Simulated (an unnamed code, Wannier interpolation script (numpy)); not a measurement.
# CuPt: Hall response at cheaper and tighter settings

Cheaper and tighter settings are run for CuPt. Which results move, and what do they cost?

Program: the unnamed code. Level of theory: PBE, plane waves, spinors with spin–orbit coupling; Wannier interpolation. Results are calculated unless marked as measured.

Report form: the programs' logs are mostly left out.

## Step 1: Set-up

It takes space group R-3m (No. 166, trigonal). Conventional cell: a = 2.725 Å, b = 2.725 Å, c = 12.733 Å, α = 90.00°, β = 90.00°, γ = 120.00°. Cu has 6 Pt at 2.64 Å and 6 Cu at 2.72 Å nearest. Nearest to Pt lie 6 Cu at 2.64 Å and 6 Pt at 2.72 Å. Farther neighbours are not listed.

The cell is taken from the Materials Project. The cell comes from a database of computed structures and need not be a phase that has been made.

## Step 2: The state with spin–orbit coupling, the unnamed code

Without spin–orbit coupling the spin Hall conductivity of a non-magnetic crystal vanishes, so the run uses two-component states. It also sets the energy scale for the windows of the Wannier step. A path through the zone is solved too, as a test for the model.

File input.yaml:

```yaml
crystal:
  lattice:
    - [1.3622969706, 0.7865225227, 4.24445499]
    - [-1.3622969706, 0.7865225227, 4.24445499]
    - [0.0, -1.5730450453, 4.24445499]
  atoms:
    - { symbol: Cu, position: [0.0, 0.0, 0.0] }
    - { symbol: Pt, position: [0.5, 0.5, 0.5] }
kpoints:
  mp_grid: { grid: [7, 7, 7] }
  band_path:
    path:
      - [0.0, 0.0, 0.0]
      - [0.5, 0.5, 0.5]
      - [0.8104411507, 0.1895588493, 0.5]
      - [0.5, -0.1895588494, 0.1895588493]
      - [0.5, 0.0, 0.0]
      - [0.0, 0.0, 0.0]
    npoints: 15
scf:
  occupations: { method: fermi_dirac, width: 0.05 }
  n_extra_bands: 17
  max_iter: 120
hamiltonian:
  xc: pbe
magnetization:
  noncollinear: true
  spin_orbit: true
output:
  write_bands: true
  eigenvalues: true
checkpoint:
  write: ck
```

On the command line:

```sh
$ dft run input.yaml --threads 4 --pin off --max-ram 9216MiB --backend cpu --events-out ev --progress --plain --runs-dir out
```

Elapsed: 6.3 s, on 4 threads of Intel Xeon Platinum 8375C at 2.90GHz (Ice Lake), shared host; peak memory 0.74 GiB.

Read from the output:

- Fermi energy: 20.25 eV

The run, held to time reversal, converged; its Fermi energy lies at 20.25 eV on this program's zero.

## Step 3: Overlaps and projections

The dense sums are done on a tight-binding model made from this coarse mesh. The frozen window covers the Fermi energy, where the model has to be best; the outer window reaches high to give the trial orbitals states to project on.

Trial orbitals: Cu 4s, Cu 4p, Cu 3d, Pt 6s, Pt 6p and Pt 5d (36 spinor functions). The windows are counted from the Fermi energy of the run before: outer to 43.6 eV above it, frozen to 2.0 eV.

input.yaml, the sections that differ from step 2:

```yaml
kpoints:
  mp_grid: { grid: [7, 7, 7] }
checkpoint:
  read: ck
output:
  wannier:
    kmesh: [5, 5, 5]
    projections:
      - { species: Cu, l: s, shell: 4 }
      - { species: Cu, l: p, shell: 4 }
      - { species: Cu, l: d, shell: 3 }
      - { species: Pt, l: s, shell: 6 }
      - { species: Pt, l: p, shell: 6 }
      - { species: Pt, l: d, shell: 5 }
    seedname: w
    disentanglement: { window: [10.14, 63.82], frozen_window: [10.14, 22.25] }
# crystal, scf, hamiltonian, magnetization: as in step 2
```

It took 17 s on 4 threads; peak memory 1.2 GiB; 49 s of CPU time.

The run wrote the overlaps, projections and energies for the next step.

## Step 4: Interpolation on dense meshes

Now the model is summed over the zone. Several meshes show the convergence; the finer ones use the symmetry of the state to skip equivalent points.

A script picks the subspace from the projections, lowers the spread by a short descent, and takes spin and orbital operators from the orthonormalised projections. Pairs of states closer than 0.02 eV are damped in the spin and orbital sums (the key broadening serves the optics alone). Meshes are rounded to multiples of the Wannier mesh, and the results are averaged over the point group, which imposes its zeros and equalities. The tops of the windows are set anew from the energies on the Wannier mesh. 

File berry.in:

```
seed = w
model = projections
fermi_energy = 20.24731
temperature = 100
threads = 4
electrons = 21
meshes = 15 15 15  35 35 35  55 55 55
reduce_mesh = true
outer_window = 10.14 62.30
frozen_window = 10.14 22.25
subspace_iterations = 15
spread_steps = 150
start = atomic
broadening = 0.1
bands_file = bands.tsv
path = 0 0 0  0.5 0.5 0.5  0.81044115 0.18955885 0.5  0.5 -0.18955885 0.18955885  0.5 -0 0  0 0 0
check_window = 1.5
```

On the command line:

```sh
$ python berry.py berry.in
```

Run time: 45 s. Hardware: 4 threads; peak memory 0.6 GiB; 2 min of CPU time.

Counting electrons on the dense mesh moves the Fermi energy by -212 meV from the typed one; the mesh and smearing of the self-consistent run and the miss of the model all enter. All sums of the script use the moved value.

The model follows the run's bands within 1.5 eV of the Fermi energy to 20 meV r.m.s. and 136 meV at worst, inside the 50 and 400 meV that were set as limits.

On the meshes from coarse to fine the spin Hall component z:xy at 100 K reads 1390, 1402 and 1298 (hbar/e) S/cm. The last step changes it by about 8 %.

T = 100 K, mesh [55, 55, 55]. The spin Hall conductivity by shift of the Fermi energy, zero at the neutral filling; values in (hbar/e) S/cm:

```csv
shift of the Fermi energy (eV),z:xy,x:yz,y:zx
-1.50,605,-211,-285
-1.40,702,-62.5,-70.1
-1.30,415,-137,-102
-1.20,180,-32.7,54.8
-1.10,-7,372,307
-1.00,210,665,500
-0.90,417,883,628
-0.80,586,1032,725
-0.65,845,1131,868
-0.55,1024,1108,945
-0.45,1200,1085,969
-0.35,1258,1032,947
-0.25,1292,1008,924
-0.15,1378,967,861
-0.05,1235,950,808
0.00,1298,954,801
0.05,1326,964,800
0.15,1367,975,809
0.25,1436,979,823
0.35,1568,966,820
0.45,1300,881,769
0.55,1132,796,714
0.65,847,725,665
0.80,639,639,594
0.90,495,582,544
1.00,400,528,494
1.10,356,480,449
1.20,329,431,401
1.30,319,392,362
1.40,312,357,328
1.50,308,313,285
```

## Step 5: SCF on spinors, the unnamed code

The chain is run anew with the self-consistent mesh, the Wannier mesh and the top of the frozen window raised together, so their effects aren't told apart.

input.yaml, the sections that differ from step 3:

```yaml
kpoints:
  mp_grid: { grid: [9, 9, 9] }
  band_path:
    path:
      - [0.0, 0.0, 0.0]
      - [0.5, 0.5, 0.5]
      - [0.8104411507, 0.1895588493, 0.5]
      - [0.5, -0.1895588494, 0.1895588493]
      - [0.5, 0.0, 0.0]
      - [0.0, 0.0, 0.0]
    npoints: 15
output:
  write_bands: true
  eigenvalues: true
checkpoint:
  write: ck
# crystal, scf, hamiltonian, magnetization: as in step 3
```

On the command line:

```sh
$ dft run input.yaml --threads 4 --pin off --max-ram 9216MiB --backend cpu --events-out ev --progress --plain --runs-dir out
```

The job ended after 7.1 s (4 threads; peak memory 0.82 GiB).

This step gave:

| Quantity | Value |
| --- | --- |
| Fermi energy | 20.09 eV |

The run, held to time reversal, converged; its Fermi energy lies at 20.09 eV on this program's zero.

Against the run before, the free energy moves by -25 meV an atom.

## Step 6: The Wannier set

The Wannier step is made anew for this run.

Trial orbitals: Cu 4s, Cu 4p, Cu 3d, Pt 6s, Pt 6p and Pt 5d (36 spinor functions). The windows are counted from the Fermi energy of the run before: outer to 43.6 eV above it, frozen to 3.0 eV.

input.yaml, the sections that differ from step 5:

```yaml
kpoints:
  mp_grid: { grid: [9, 9, 9] }
checkpoint:
  read: ck
output:
  wannier:
    kmesh: [6, 6, 6]
    projections:
      - { species: Cu, l: s, shell: 4 }
      - { species: Cu, l: p, shell: 4 }
      - { species: Cu, l: d, shell: 3 }
      - { species: Pt, l: s, shell: 6 }
      - { species: Pt, l: p, shell: 6 }
      - { species: Pt, l: d, shell: 5 }
    seedname: w
    disentanglement: { window: [10.15, 63.66], frozen_window: [10.15, 23.09] }
# crystal, scf, hamiltonian, magnetization: as in step 5
```

Run time: 28 s. Hardware: 4 threads; peak memory 1.6 GiB.

The run wrote the overlaps, projections and energies for the next step.

## Step 7: Berry-phase sums

The script again builds its own model from the overlaps and sums it.

File berry.in:

```
seed = w
model = projections
fermi_energy = 20.09170
temperature = 100
threads = 4
electrons = 21
meshes = 18 18 18  36 36 36  54 54 54
reduce_mesh = true
outer_window = 10.15 62.25
frozen_window = 10.15 23.09
subspace_iterations = 15
spread_steps = 150
start = atomic
broadening = 0.05
bands_file = bands.tsv
path = 0 0 0  0.5 0.5 0.5  0.81044115 0.18955885 0.5  0.5 -0.18955885 0.18955885  0.5 -0 0  0 0 0
check_window = 1.5
```

On the command line:

```sh
$ python berry.py berry.in
```

Run time: 70 s. Hardware: 4 threads; peak memory 0.98 GiB; 2.6 min of CPU time.

Counting electrons on the dense mesh moves the Fermi energy by -42 meV from the typed one; the mesh and smearing of the self-consistent run and the miss of the model all enter. All sums of the script use the moved value.

The model follows the run's bands within 1.5 eV of the Fermi energy to 5.3 meV r.m.s. and 44 meV at worst, inside the 50 and 400 meV that were set as limits.

On the meshes from coarse to fine the spin Hall component z:xy at 100 K reads 1079, 1008 and 1075 (hbar/e) S/cm. The last step changes it by about 6 %.

## Step 8: Self-consistent run, the unnamed code

input.yaml, the sections that differ from step 6:

```yaml
kpoints:
  mp_grid: { grid: [11, 11, 11] }
  band_path:
    path:
      - [0.0, 0.0, 0.0]
      - [0.5, 0.5, 0.5]
      - [0.8104411507, 0.1895588493, 0.5]
      - [0.5, -0.1895588494, 0.1895588493]
      - [0.5, 0.0, 0.0]
      - [0.0, 0.0, 0.0]
    npoints: 15
output:
  write_bands: true
  eigenvalues: true
checkpoint:
  write: ck
# crystal, scf, hamiltonian, magnetization: as in step 6
```

On the command line:

```sh
$ dft run input.yaml --threads 4 --pin off --max-ram 9216MiB --backend cpu --events-out ev --progress --plain --runs-dir out
```

Run time: 10 s. Hardware: 4 threads; peak memory 0.92 GiB; 38 s of CPU time.

This step gave:

```yaml
fermi_energy: 19.97 eV
```

The run, held to time reversal, converged; its Fermi energy lies at 19.97 eV on this program's zero.

Against the run before, the free energy moves by 9.6 meV an atom.

## Step 9: The Wannier set

Trial orbitals: Cu 4s, Cu 4p, Cu 3d, Pt 6s, Pt 6p and Pt 5d (36 spinor functions). The windows are counted from the Fermi energy of the run before: outer to 43.6 eV above it, frozen to 4.0 eV.

input.yaml, the sections that differ from step 8:

```yaml
kpoints:
  mp_grid: { grid: [11, 11, 11] }
checkpoint:
  read: ck
output:
  wannier:
    kmesh: [7, 7, 7]
    projections:
      - { species: Cu, l: s, shell: 4 }
      - { species: Cu, l: p, shell: 4 }
      - { species: Cu, l: d, shell: 3 }
      - { species: Pt, l: s, shell: 6 }
      - { species: Pt, l: p, shell: 6 }
      - { species: Pt, l: d, shell: 5 }
    seedname: w
    disentanglement:
      window: [10.16, 63.54]
      frozen_window: [10.16, 23.97]
      conv_tol: 1.0e-07
      mix: 1.0
    minimise: true
    conv_tol: 1.0e-05
    max_iter: 1500
    write_tb: true
# crystal, scf, hamiltonian, magnetization: as in step 8
```

Run time: 65 s. Hardware: 4 threads; peak memory 2.3 GiB; 3.2 min of CPU time.

This step gave:

- gauge-invariant spread: 23.83 Å²
- total spread: 30.12 Å²
- line searches of the spread: 58
- subspace iterations: 146
- mean miss of frozen states between mesh points: 0.002794 eV

## Step 10: Sums over the zone

File berry.in:

```
seed = w
model = projections
fermi_energy = 19.96831
temperature = 100
threads = 4
electrons = 21
meshes = 14 14 14  35 35 35  56 56 56
reduce_mesh = true
outer_window = 10.16 62.29
frozen_window = 10.16 23.97
subspace_iterations = 15
spread_steps = 150
start = atomic
l_leaves_out = 2 5  # p shells of the metals
broadening = 0.1
bands_file = bands.tsv
path = 0 0 0  0.5 0.5 0.5  0.81044115 0.18955885 0.5  0.5 -0.18955885 0.18955885  0.5 -0 0  0 0 0
check_window = 1.5
```

On the command line:

```sh
$ python berry.py berry.in
```

It took 87 s on 4 threads; peak memory 1.5 GiB; 2.7 min of CPU time.

Counting electrons on the dense mesh moves the Fermi energy by +107 meV from the typed one; the mesh and smearing of the self-consistent run and the miss of the model all enter. All sums of the script use the moved value.

The model follows the run's bands within 1.5 eV of the Fermi energy to 2.3 meV r.m.s. and 10 meV at worst, inside the 50 and 400 meV that were set as limits.

On the meshes from coarse to fine the spin Hall component z:xy at 100 K reads 886, 1075 and 1024 (hbar/e) S/cm. The last step changes it by about 5 %.

## Step 11: Trends

```csv
run,spin Hall conductivity ((hbar/e) S/cm),"miss along the path near the Fermi energy, r.m.s. (eV)",core-minutes
"420 eV, SCF 7×7×7, Wannier 5×5×5",1298,0.0201,4.6
"420 eV, SCF 9×9×9, Wannier 6×6×6",1075,0.00535,7.0
"420 eV, SCF 11×11×11, Wannier 7×7×7",1024,0.00231,11
```

The runs together, line z:xy. Table of spin Hall conductivity, z:xy by shift of the Fermi energy, zero at the neutral filling; values in (hbar/e) S/cm:

```csv
shift of the Fermi energy (eV),"420 eV, SCF 7×7×7, Wannier 5×5×5","420 eV, SCF 9×9×9, Wannier 6×6×6","420 eV, SCF 11×11×11, Wannier 7×7×7"
-1.50,605,726,751
-1.40,702,500,282
-1.35,583,337,192
-1.25,307,131,5.4
-1.20,180,4,-82.6
-1.10,-7,-49.3,16.4
-1.00,210,212,262
-0.95,325,312,354
-0.85,522,473,502
-0.75,665,625,646
-0.70,753,698,729
-0.60,950,886,918
-0.55,1024,992,1013
-0.45,1200,1107,1125
-0.35,1258,1182,1145
-0.30,1251,1198,1165
-0.20,1378,1184,1139
-0.10,1233,1128,1040
-0.05,1235,1123,1058
0.00,1298,1075,1024
0.05,1326,1055,984
0.10,1312,1093,986
0.20,1444,1156,1100
0.30,1522,1343,1224
0.35,1568,1348,1316
0.45,1300,1503,1528
0.55,1132,1252,1306
0.60,1011,1128,1182
0.70,762,784,788
0.75,703,689,639
0.85,552,478,448
0.95,450,391,387
1.00,400,377,372
1.10,356,352,351
1.20,329,342,342
1.25,322,337,340
1.35,316,335,337
1.40,312,332,337
1.50,308,331,337
```

## Step 12: Summary of results

```json
{"spin Hall conductivity z:xy, 420 eV, SCF 7×7×7, Wannier 5×5×5": "1298 (hbar/e) S/cm", "spin Hall conductivity z:xy, 420 eV, SCF 9×9×9, Wannier 6×6×6": "1075 (hbar/e) S/cm", "spin Hall conductivity z:xy, 420 eV, SCF 11×11×11, Wannier 7×7×7": "1024 (hbar/e) S/cm"}
```

In words: From the first to the last of the runs compared the spin Hall conductivity goes from 1298 to 1024 (hbar/e) S/cm, at 2.4 times the cost; the last two runs differ by about 51, less than the last mesh step of their own sums (67), so at the Fermi energy no effect of these settings is shown. The key l_leaves_out is set in some of the runs alone, so the orbital Hall values in their logs rest on different operators. Some of the Wannier steps also ran the program's own minimisation, which adds to their cost and isn't used in the sums. Only the intrinsic part is computed; wherever there are carriers, scattering adds side-jump and skew parts of either sign. The cell comes from a database of computed structures and need not be a phase that has been made.

[Logs and program files are shortened in this print: banners, set-up blocks, solver, clock and traceback lines can be left out without a mark of their own.]

[Logs are printed without paths, hosts, clocks, repeated set-up lines and the standing remarks that a program may print on its own settings, such as how far it seeks lower states.]

[Hosts, paths, dates, database ids (printed as entryN), source tags and the programs' standing remarks are cut or masked in the printed files.]

[Where a cell is said to come from a database of computed structures, the database is the Materials Project.]

[Lattice constants of own cells that a recipe calls measured were typed without a cited source.]
